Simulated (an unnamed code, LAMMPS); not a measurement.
## Which site? a vacancy of O in glassy 78SiO2-6Li2O-6CaO-6SrO-3SnO2 (mol %) (92 atoms)

Aim: make a vacancy of O at several sites of glassy 78SiO2-6Li2O-6CaO-6SrO-3SnO2 (mol %) (92 atoms), relax each, and compare their energies.

Calculated with the unnamed code; Kohn-Sham DFT, PBE, PAW (set soft_2), plane waves.

**1. Starting point**

The cell holds 92 atoms: 25 Si, 4 Li, 2 Ca, 2 Sr, 1 Sn and 58 O. Cell: a = 10.789 Å, b = 10.789 Å, c = 10.789 Å, α = 90.0°, β = 90.0°, γ = 90.0°. 92 atoms (25 Si, 4 Li, 2 Ca, 2 Sr, 1 Sn, 58 O) placed at random at 2.57 g/cm³, melted at 4000 K for 10 ps at fixed volume with the Morse and Coulomb pair potential with partial charges (Pedone, Malavasi, Menziani, Cormack and Segre, J. Phys. Chem. B 110, 11780 (2006)). Quenched from 4000 K to 300 K at 10 K/ps and fixed volume, held 10 ps at zero pressure.

Limits known from the start: The quench rate of 10 K/ps is many orders above laboratory rates, so the cell is likely richer in defects and strain than a real sample. The starting topology of bonds comes from the classical model, and needn't be the one that DFT or experiment would give. Only the Γ point is sampled, in a cell whose shortest periodic width is 11 Å.

**2. Single point at the start**

A single point comes first, to see the forces before anything moves.

The input, input.yaml:

```yaml
crystal:
  lattice:
    - [10.78874, 0.0, 0.0]
    - [0.0, 10.78874, 0.0]
    - [0.0, 0.0, 10.78874]
  atoms:
    - { symbol: Si, position: [0.90194, 0.14834, 0.47727] }
    - { symbol: Si, position: [0.70661, 0.25258, 0.28925] }
    - { symbol: Si, position: [0.57611, 0.194, 0.04006] }
    - { symbol: Si, position: [0.84461, 0.67084, 0.48695] }
    - { symbol: Si, position: [0.2243, 0.92616, 0.54932] }
    - { symbol: Si, position: [0.33496, 0.1319, 0.19653] }
    - { symbol: Si, position: [0.6115, 0.9854, 0.64108] }
    - { symbol: Si, position: [0.45248, 0.86035, 0.21174] }
    - { symbol: Si, position: [0.19084, 0.72674, 0.19022] }
    - { symbol: Si, position: [0.57855, 0.66825, 0.84601] }
    - { symbol: Si, position: [0.08289, 0.13527, 0.03774] }
    - { symbol: Si, position: [0.83602, 0.69202, 0.98756] }
    - { symbol: Si, position: [0.51108, 0.93858, 0.94247] }
    - { symbol: Si, position: [0.69235, 0.48871, 0.6508] }
    - { symbol: Si, position: [0.48773, 0.78666, 0.47116] }
    - { symbol: Si, position: [0.47262, 0.45529, 0.01312] }
    - { symbol: Si, position: [0.31957, 0.30677, 0.62729] }
    - { symbol: Si, position: [0.11669, 0.66871, 0.92106] }
    - { symbol: Si, position: [0.87857, 0.92031, 0.65057] }
    - { symbol: Si, position: [0.35453, 0.6062, 0.61902] }
    - { symbol: Si, position: [0.12182, 0.67675, 0.46017] }
    - { symbol: Si, position: [0.8927, 0.29979, 0.73101] }
    - { symbol: Si, position: [0.12344, 0.94281, 0.81794] }
    - { symbol: Si, position: [0.17169, 0.19621, 0.42271] }
    - { symbol: Si, position: [0.57, 0.24433, 0.52313] }
    - { symbol: Li, position: [0.34912, 0.08778, 0.79753] }
    - { symbol: Li, position: [0.06489, 0.49865, 0.66326] }
    - { symbol: Li, position: [0.38114, 0.87001, 0.7656] }
    - { symbol: Li, position: [0.2251, 0.93233, 0.05948] }
    - { symbol: Ca, position: [0.67656, 0.58128, 0.24867] }
    - { symbol: Ca, position: [0.8328, 0.02786, 0.93025] }
    - { symbol: Sr, position: [0.86871, 0.36929, 0.06426] }
    - { symbol: Sr, position: [0.89341, 0.90578, 0.23911] }
    - { symbol: Sn, position: [0.18435, 0.37178, 0.8706] }
    - { symbol: O, position: [0.72458, 0.669, 0.89862] }
    - { symbol: O, position: [0.08975, 0.2767, 0.00227] }
    - { symbol: O, position: [0.79652, 0.17111, 0.38095] }
    - { symbol: O, position: [0.80776, 0.4295, 0.72882] }
    - { symbol: O, position: [0.54956, 0.81732, 0.86277] }
    - { symbol: O, position: [0.20656, 0.05208, 0.48232] }
    - { symbol: O, position: [0.45147, 0.18281, 0.12686] }
    - { symbol: O, position: [0.20372, 0.27928, 0.54271] }
    - { symbol: O, position: [0.10977, 0.04779, 0.91455] }
    - { symbol: O, position: [0.42929, 0.23391, 0.56343] }
    - { symbol: O, position: [0.16289, 0.67085, 0.3216] }
    - { symbol: O, position: [0.38078, 0.69288, 0.72849] }
    - { symbol: O, position: [0.21418, 0.10668, 0.11392] }
    - { symbol: O, position: [0.76445, 0.38477, 0.28235] }
    - { symbol: O, position: [0.15045, 0.80998, 0.88223] }
    - { symbol: O, position: [0.80432, 0.73138, 0.36623] }
    - { symbol: O, position: [0.5695, 0.32707, 0.97951] }
    - { symbol: O, position: [0.02874, 0.19362, 0.40893] }
    - { symbol: O, position: [0.5095, 0.57264, 0.93599] }
    - { symbol: O, position: [0.60487, 0.5808, 0.72613] }
    - { symbol: O, position: [0.85531, 0.21164, 0.84537] }
    - { symbol: O, position: [0.7492, 0.97237, 0.70282] }
    - { symbol: O, position: [0.33098, 0.77189, 0.18535] }
    - { symbol: O, position: [0.91244, 0.01651, 0.53943] }
    - { symbol: O, position: [0.4973, 0.48726, 0.15574] }
    - { symbol: O, position: [0.21336, 0.6162, 0.55366] }
    - { symbol: O, position: [0.21725, 0.94628, 0.69776] }
    - { symbol: O, position: [0.15694, 0.55064, 0.82925] }
    - { symbol: O, position: [0.52133, 0.81294, 0.32671] }
    - { symbol: O, position: [0.33737, 0.40365, 0.97763] }
    - { symbol: O, position: [0.35653, 0.86659, 0.50764] }
    - { symbol: O, position: [0.59261, 0.06698, 0.96385] }
    - { symbol: O, position: [0.83959, 0.83293, 0.0142] }
    - { symbol: O, position: [0.98571, 0.6142, 0.48566] }
    - { symbol: O, position: [0.68682, 0.20117, 0.14529] }
    - { symbol: O, position: [0.86644, 0.78741, 0.59338] }
    - { symbol: O, position: [0.38756, 0.99482, 0.24288] }
    - { symbol: O, position: [0.16262, 0.6457, 0.0656] }
    - { symbol: O, position: [0.8246, 0.59758, 0.09962] }
    - { symbol: O, position: [0.57582, 0.24313, 0.36806] }
    - { symbol: O, position: [0.0327, 0.34628, 0.76432] }
    - { symbol: O, position: [0.44493, 0.65452, 0.50837] }
    - { symbol: O, position: [0.96738, 0.65869, 0.92308] }
    - { symbol: O, position: [0.62604, 0.36847, 0.58538] }
    [... 8 atom lines left out ...]
    - { symbol: O, position: [0.35583, 0.45162, 0.63074] }
    - { symbol: O, position: [0.28187, 0.26227, 0.76186] }
    - { symbol: O, position: [0.12486, 0.82438, 0.49926] }
    - { symbol: O, position: [0.88863, 0.23301, 0.60128] }
    - { symbol: O, position: [0.11259, 0.85254, 0.18213] }
    - { symbol: O, position: [0.58644, 0.86344, 0.55438] }
kpoints:
  mp_grid: { grid: [1, 1, 1] }
hamiltonian:
  xc: pbe
scf:
  occupations: { method: fixed }
output:
  forces: true
```

On the command line:

```bash
dft run input.yaml --threads 4 --pin off --max-ram 8192MiB --backend cpu --events-out ev --progress --plain --runs-dir out
```

Numbers of over 12 decimals in the logs are rounded to 6 here.

Log:

```text
Engine: dft, aarch64-unknown-linux-gnu
Pseudopotentials: kind: paw
Pseudopotential: Si, paw, valence charge 4, recommended cutoff 420 eV (normal), Si.paw
Pseudopotential: Li, paw, valence charge 3, recommended cutoff 420 eV (normal), Li.paw
Pseudopotential: Ca, paw, valence charge 10, recommended cutoff 420 eV (normal), Ca.paw
Pseudopotential: Sr, paw, valence charge 10, recommended cutoff 420 eV (normal), Sr.paw
Pseudopotential: Sn, paw, valence charge 14, recommended cutoff 420 eV (normal), Sn.paw
Pseudopotential: O, paw, valence charge 6, recommended cutoff 420 eV (normal), O.paw
[... 5 lines on functional and potentials left out ...]
Crystal: 92 atoms, lattice volume = 1255.776 Å³
Basis set: ecut = 420 eV, 24573 PW (Γ), exchange–correlation on 150×150×150 points (8 copies of the dense FFT grid, shifted against one another)
Bands: 349, of which v1, the nominal top of the filled ones, is band 257 counted from 1 (256 counted from 0)
Symmetry: 1 space group operations
Space group: P1 (ITA 1), of the structure as read, at distance tolerance 1.1e-4 Å
k-points: 1
[... 13 lines on functional and potentials left out ...]
Initial density: superposition of atomic densities (neutral atoms: chi_scale 0, normalization atom), corrected by the library's trained network
Initial wavefunctions: pseudopotential atomic-orbital guess
Functional: x = pbe(κ = 0.804, μ = 0.219515), c = pbe(β = 0.066725)
SCF iter   1: F=—  HF=-66465.252612 eV  |F-HF|=—  |Δ(HF+E_count)|=         —  Δρ=2.35e-3  dr2=1.21e-1  ethr=1.77e-3  ⟨swp⟩=5.0  Hψ=1253  notcnv=0  defer=90
preconditioner: auto → Resta (q_TF=auto, 2.351 Å⁻¹)  ε∞=3.0  [insulator: Δε(μ)=2.594 eV  Ē_g=16.533 eV  n_scr=256 (ndim 8)  ℏωp=23.4 eV  f_vac=0.160  ε∞_Penn≈3.0]
SCF iter   2: F=—  HF=-66465.244049 eV  |F-HF|=—  |Δ(HF+E_count)|=   8.56e-3  Δρ=1.28e-3  dr2=2.71e-2  ethr=2.36e-5  ⟨swp⟩=3.0  Hψ=536  notcnv=0  defer=90
SCF iter   3: F=—  HF=-66465.242943 eV  |F-HF|=—  |Δ(HF+E_count)|=   1.11e-3  Δρ=5.99e-4  dr2=7.87e-3  ethr=5.28e-6  ⟨swp⟩=3.0  Hψ=450  notcnv=0  defer=76
automatic band count: iteration 3 solves 335 bands in place of 349: the levels show a gap, and the empty bands left out lie too high to hold charge; the band table lists the bands solved (type scf.n_extra_bands for more)
SCF iter   4: F=—  HF=-66465.241820 eV  |F-HF|=—  |Δ(HF+E_count)|=   1.12e-3  Δρ=2.23e-4  dr2=7.17e-4  ethr=1.53e-6  ⟨swp⟩=3.0  Hψ=456  notcnv=0  defer=76
SCF iter   5: F=—  HF=-66465.241797 eV  |F-HF|=—  |Δ(HF+E_count)|=   2.31e-5  Δρ=1.23e-4  dr2=1.78e-4  ethr=1.39e-7  ⟨swp⟩=3.0  Hψ=452  notcnv=0  defer=76
SCF iter   6: F=—  HF=-66465.241781 eV  |F-HF|=—  |Δ(HF+E_count)|=   1.65e-5  Δρ=3.26e-5  dr2=1.39e-5  ethr=3.47e-8  ⟨swp⟩=3.0  Hψ=463  notcnv=0  defer=76
SCF iter   7: F=—  HF=-66465.240235 eV  |F-HF|=—  |Δ(HF+E_count)|=   1.55e-3  Δρ=1.65e-5  dr2=3.00e-6  ethr=2.70e-9  ⟨swp⟩=2.0  Hψ=590  notcnv=0  defer=76
SCF iter   8: F=—  HF=-66465.240236 eV  |F-HF|=—  |Δ(HF+E_count)|=   9.75e-7  Δρ=6.83e-6  dr2=5.54e-7  ethr=5.83e-10  ⟨swp⟩=2.0  Hψ=455  notcnv=0  defer=76
SCF iter   9: F=-66465.240236 eV  HF=-66465.240236 eV  |F-HF|=2.10e-9  |Δ(HF+E_count)|=   1.32e-7  Δρ=2.29e-6  dr2=6.39e-8  ethr=1.95e-11  ⟨swp⟩=3.0  Hψ=1081  notcnv=0
SCF 1 converged in 9 iterations: F = -66465.240236 eV  dr2 = 6.39e-8
  greatest PAW one-centre occupation: 1.000 electrons in one spin orbital (limit 2), on the Li atom at site 27 (counted from 0), in its partial waves of l = 0
SCF converged after 9 iterations
Free energy (F): -66465.240236 eV
Harris-Foulkes:  -66465.240236 eV  (|F-HF|=2.10e-9)
Internal energy: -66465.240236 eV  (E = F + TS)
E sigma→0 (E₀):  -66465.240236 eV
Fermi energy:    4.535243 eV
--- Per-component energies (eV) ---
  E_band       = -2897.499294
  E_kinetic    = 12823.675294
  E_local      = -36853.593321  (includes V_loc(G=0)·N_el)
  E_nonlocal   = 3768.004719
  E_hartree    = 13860.700610
  E_xc         = -6757.518438
  E_vxc        = -7517.420911  (∫ρ·V_xc dr)
  E_paw        = -33388.223824  (= ΣΔE_a)
  E_vpaw       = -2839.716303  (= ΣTr[D̂ρ^β])
  E_aug_tail   = 0.148932  (compensation charges beyond the density's cutoff)
  E_ewald      = -19918.434208
  E_smearing   = -0.000000  (= −TS)
  E_closure    = -0.000000  (closes the sum)
  Σ components = -66465.240236   (vs F -66465.240236, Δ=0.00e0)
--- Forces (eV/Å), atoms counted from 1 ---
  atom   1  Si     1.15951787     1.98287887     2.18132632
  atom   2  Si    -1.62569774     0.25052509     0.83090377
  atom   3  Si    -1.85362316     0.79543849     2.44340240
  atom   4  Si     1.82264828     2.08172005     3.26749148
  atom   5  Si     1.15222694    -1.91981938    -2.59122273
  atom   6  Si    -0.35174977    -1.73077850     2.09246894
  atom   7  Si    -0.22896135    -0.69051549    -0.72285472
  atom   8  Si    -5.02420685     1.91334331    -2.17608207
  atom   9  Si    -0.84661817     2.31375548    -1.63728599
  atom  10  Si     1.48735703    -0.60952257     1.24062610
  atom  11  Si     1.47699703    -0.59063863     1.73622151
  atom  12  Si     0.62273108    -0.86256282     0.33692610
  atom  13  Si    -0.27105715    -0.99187642     2.19162527
  atom  14  Si     0.43261564    -0.93768495     0.20946566
[...]
atom  91  O     -1.41259754     0.82294236    -0.43623871
  atom  92  O      1.12104980    -0.79218275    -0.45284356
  max |Σ_I F_I| component: 1.11e-4 eV/Å
```

Wall time 13 s (4 threads of Arm Neoverse V2, shared host); peak memory 1.5 GiB.

Reading the cycles: dr2 is the Hartree energy of the density residual (eV), the measure of convergence; HF is the Harris–Foulkes estimate of the energy, which meets the free energy F at convergence.

The r.m.s. force at the start is 1.4 eV/Å.

**3. Relaxation**

The atoms are relaxed in the fixed cell, aiming at the force tolerance of the input.

The input, input.yaml:

```yaml
crystal:
  lattice:
    - [10.78874, 0.0, 0.0]
    - [0.0, 10.78874, 0.0]
    - [0.0, 0.0, 10.78874]
  atoms:
    [... the 92 atom lines of step 2 ...]
kpoints:
  mp_grid: { grid: [1, 1, 1] }
hamiltonian:
  xc: pbe
scf:
  occupations: { method: fixed }
output:
  forces: true
relax:
  f_tol: 0.05
  max_steps: 120
```

Log:

```text
[...]
Crystal: 92 atoms, lattice volume = 1255.776 Å³
Basis set: ecut = 420 eV, 24573 PW (Γ), exchange–correlation on 150×150×150 points (8 copies of the dense FFT grid, shifted against one another)
Bands: 349, of which v1, the nominal top of the filled ones, is band 257 counted from 1 (256 counted from 0)
Symmetry: 1 space group operations
[...]
k-points: 1
[...]
SCF iter   1: F=—  HF=-66465.252612 eV  |F-HF|=—  |Δ(HF+E_count)|=         —  Δρ=2.35e-3  dr2=1.21e-1  ethr=1.77e-3  ⟨swp⟩=5.0  Hψ=1253  notcnv=0  defer=90
[...]
SCF iter   6: F=-66465.240232 eV  HF=-66465.240229 eV  |F-HF|=2.93e-6  |Δ(HF+E_count)|=   1.03e-6  Δρ=3.29e-5  dr2=1.41e-5  ethr=1.22e-8  ⟨swp⟩=3.0  Hψ=1283  notcnv=0
SCF 1 converged in 6 iterations: F = -66465.240232 eV  dr2 = 1.41e-5
[...]
relax step   1: F+E_penalty+E_count = -66465.24023179 eV  Δ(F+E_penalty+E_count) = +0.000e0 eV  max|allowed force component| = 5.024e0 eV/Å  Δτ_max = 0.0000 Å  (6 SCF iters, dr2 threshold 6.25e-5 eV, accepted)
[... from here on, the SCF cycles and remarks between the steps are left out ...]
relax step   2: F+E_penalty+E_count = -66469.19991244 eV  Δ(F+E_penalty+E_count) = -3.960e0 eV  max|allowed force component| = 3.131e0 eV/Å  Δτ_max = 0.1949 Å  (6 SCF iters, dr2 threshold 1.00e-4 eV, accepted)
relax step   3: F+E_penalty+E_count = -66472.39130546 eV  Δ(F+E_penalty+E_count) = -3.191e0 eV  max|allowed force component| = 1.058e0 eV/Å  Δτ_max = 0.1933 Å  (7 SCF iters, dr2 threshold 1.00e-4 eV, accepted)
relax step   4: F+E_penalty+E_count = -66472.93345580 eV  Δ(F+E_penalty+E_count) = -5.422e-1 eV  max|allowed force component| = 7.408e-1 eV/Å  Δτ_max = 0.1967 Å  (6 SCF iters, dr2 threshold 1.00e-4 eV, accepted)
relax step   5: F+E_penalty+E_count = -66473.31370882 eV  Δ(F+E_penalty+E_count) = -3.803e-1 eV  max|allowed force component| = 4.530e-1 eV/Å  Δτ_max = 0.0789 Å  (6 SCF iters, dr2 threshold 6.26e-5 eV, accepted)
relax step   6: F+E_penalty+E_count = -66473.56094250 eV  Δ(F+E_penalty+E_count) = -2.472e-1 eV  max|allowed force component| = 5.156e-1 eV/Å  Δτ_max = 0.2000 Å  (7 SCF iters, dr2 threshold 7.67e-5 eV, accepted)
relax step   7: F+E_penalty+E_count = -66473.72342425 eV  Δ(F+E_penalty+E_count) = -1.625e-1 eV  max|allowed force component| = 3.562e-1 eV/Å  Δτ_max = 0.0965 Å  (5 SCF iters, dr2 threshold 9.94e-5 eV, accepted)
relax step   8: F+E_penalty+E_count = -66473.80149001 eV  Δ(F+E_penalty+E_count) = -7.807e-2 eV  max|allowed force component| = 4.202e-1 eV/Å  Δτ_max = 0.0432 Å  (5 SCF iters, dr2 threshold 6.05e-5 eV, accepted)
relax step   9: F+E_penalty+E_count = -66473.86218929 eV  Δ(F+E_penalty+E_count) = -6.070e-2 eV  max|allowed force component| = 2.120e-1 eV/Å  Δτ_max = 0.0842 Å  (6 SCF iters, dr2 threshold 8.42e-5 eV, accepted)
relax step  10: F+E_penalty+E_count = -66473.89109769 eV  Δ(F+E_penalty+E_count) = -2.891e-2 eV  max|allowed force component| = 1.515e-1 eV/Å  Δτ_max = 0.0223 Å  (6 SCF iters, dr2 threshold 1.14e-5 eV, accepted)
relax step  11: F+E_penalty+E_count = -66473.91611246 eV  Δ(F+E_penalty+E_count) = -2.501e-2 eV  max|allowed force component| = 1.062e-1 eV/Å  Δτ_max = 0.0620 Å  (7 SCF iters, dr2 threshold 5.84e-6 eV, accepted)
relax step  12: F+E_penalty+E_count = -66473.92806071 eV  Δ(F+E_penalty+E_count) = -1.195e-2 eV  max|allowed force component| = 1.444e-1 eV/Å  Δτ_max = 0.0512 Å  (6 SCF iters, dr2 threshold 5.55e-6 eV, accepted)
relax step  13: F+E_penalty+E_count = -66473.93409537 eV  Δ(F+E_penalty+E_count) = -6.035e-3 eV  max|allowed force component| = 5.304e-2 eV/Å  Δτ_max = 0.0386 Å  (5 SCF iters, dr2 threshold 1.03e-5 eV, accepted)
relax step  14: F+E_penalty+E_count = -66473.93818572 eV  Δ(F+E_penalty+E_count) = -4.090e-3 eV  max|allowed force component| = 5.735e-2 eV/Å  Δτ_max = 0.0393 Å  (8 SCF iters, accepted)
relax step  15: F+E_penalty+E_count = -66473.94110659 eV  Δ(F+E_penalty+E_count) = -2.921e-3 eV  max|allowed force component| = 3.873e-2 eV/Å  Δτ_max = 0.0502 Å  (8 SCF iters, accepted)
relax step  16: F+E_penalty+E_count = -66473.94334371 eV  Δ(F+E_penalty+E_count) = -2.237e-3 eV  max|allowed force component| = 4.480e-2 eV/Å  Δτ_max = 0.0645 Å  (8 SCF iters, accepted)
relax step  17: F+E_penalty+E_count = -66473.94546267 eV  Δ(F+E_penalty+E_count) = -2.119e-3 eV  max|allowed force component| = 5.834e-2 eV/Å  Δτ_max = 0.0825 Å  (8 SCF iters, accepted)
relax step  18: F+E_penalty+E_count = -66473.94754537 eV  Δ(F+E_penalty+E_count) = -2.083e-3 eV  max|allowed force component| = 5.548e-2 eV/Å  Δτ_max = 0.0559 Å  (6 SCF iters, dr2 threshold 3.40e-6 eV, accepted)
relax step  19: F+E_penalty+E_count = -66473.94974035 eV  Δ(F+E_penalty+E_count) = -2.195e-3 eV  max|allowed force component| = 4.884e-2 eV/Å  Δτ_max = 0.0621 Å  (6 SCF iters, dr2 threshold 2.78e-6 eV, accepted)
relax step  20: F+E_penalty+E_count = -66473.94974084 eV  Δ(F+E_penalty+E_count) = -4.930e-7 eV  max|allowed force component| = 4.869e-2 eV/Å  Δτ_max = 0.0000 Å  (4 SCF iters, accepted)
SCF converged after 4 iterations
Free energy (F): -66473.949741 eV
[...]
Internal energy: -66473.949741 eV  (E = F + TS)
E sigma→0 (E₀):  -66473.949741 eV
Fermi energy:    4.008678 eV
[...]
--- Forces (eV/Å), atoms counted from 1 ---
  atom   1  Si     0.02445010     0.01023797     0.02337977
  atom   2  Si    -0.01619080     0.00989424     0.01713410
  atom   3  Si    -0.01247195     0.00390225    -0.01538072
  atom   4  Si     0.00661712     0.00570903     0.00506189
  atom   5  Si    -0.00832734     0.00094508     0.00676449
  atom   6  Si     0.02011984    -0.00396645    -0.01582622
  atom   7  Si    -0.00239145     0.00850972    -0.01784002
  atom   8  Si     0.00122672    -0.01117498    -0.00808697
  atom   9  Si    -0.00874718     0.02824924     0.01303372
  atom  10  Si     0.01822856     0.00555975     0.00399705
  atom  11  Si     0.01258556     0.00095661     0.00137015
  atom  12  Si     0.00716850     0.01687174     0.02722672
  atom  13  Si    -0.00854648     0.00681943     0.00626480
  atom  14  Si    -0.00571696     0.02281814     0.00078972
[...]
atom  91  O      0.00420902    -0.00886626     0.00364836
  atom  92  O      0.00151734    -0.00238524     0.01008106
  max |Σ_I F_I| component: 3.16e-5 eV/Å
--- Relaxed structure (20 steps of the walk, 20 accepted, 0 SCFs on fresh bases) ---
  F+E_penalty+E_count = -66473.94974084 eV   max|allowed force component| = 4.869e-2 eV/Å
  atoms:
    - { symbol: Si, position: [0.911271, 0.153393, 0.474538] }
    - { symbol: Si, position: [0.719510, 0.251807, 0.283206] }
    - { symbol: Si, position: [0.562387, 0.185882, 0.058888] }
    - { symbol: Si, position: [0.859500, 0.676433, 0.482174] }
[...]
- { symbol: O, position: [0.596551, 0.868000, 0.549607] }
```

Run time: 2.5 min. Hardware: 4 threads; peak memory 1.5 GiB.

The relaxation converged after 20 steps, 8.71 eV below its start, with a largest force component of 0.049 eV/Å.

(Part 1 of 3 ends here.)

[Logs are printed without paths, hosts, clocks, repeated set-up lines and the standing remarks that a program may print on its own settings, such as how far it seeks lower states.]

[Hosts, paths, dates, database ids (printed as entryN), source tags and the programs' standing remarks are cut or masked in the printed files.]
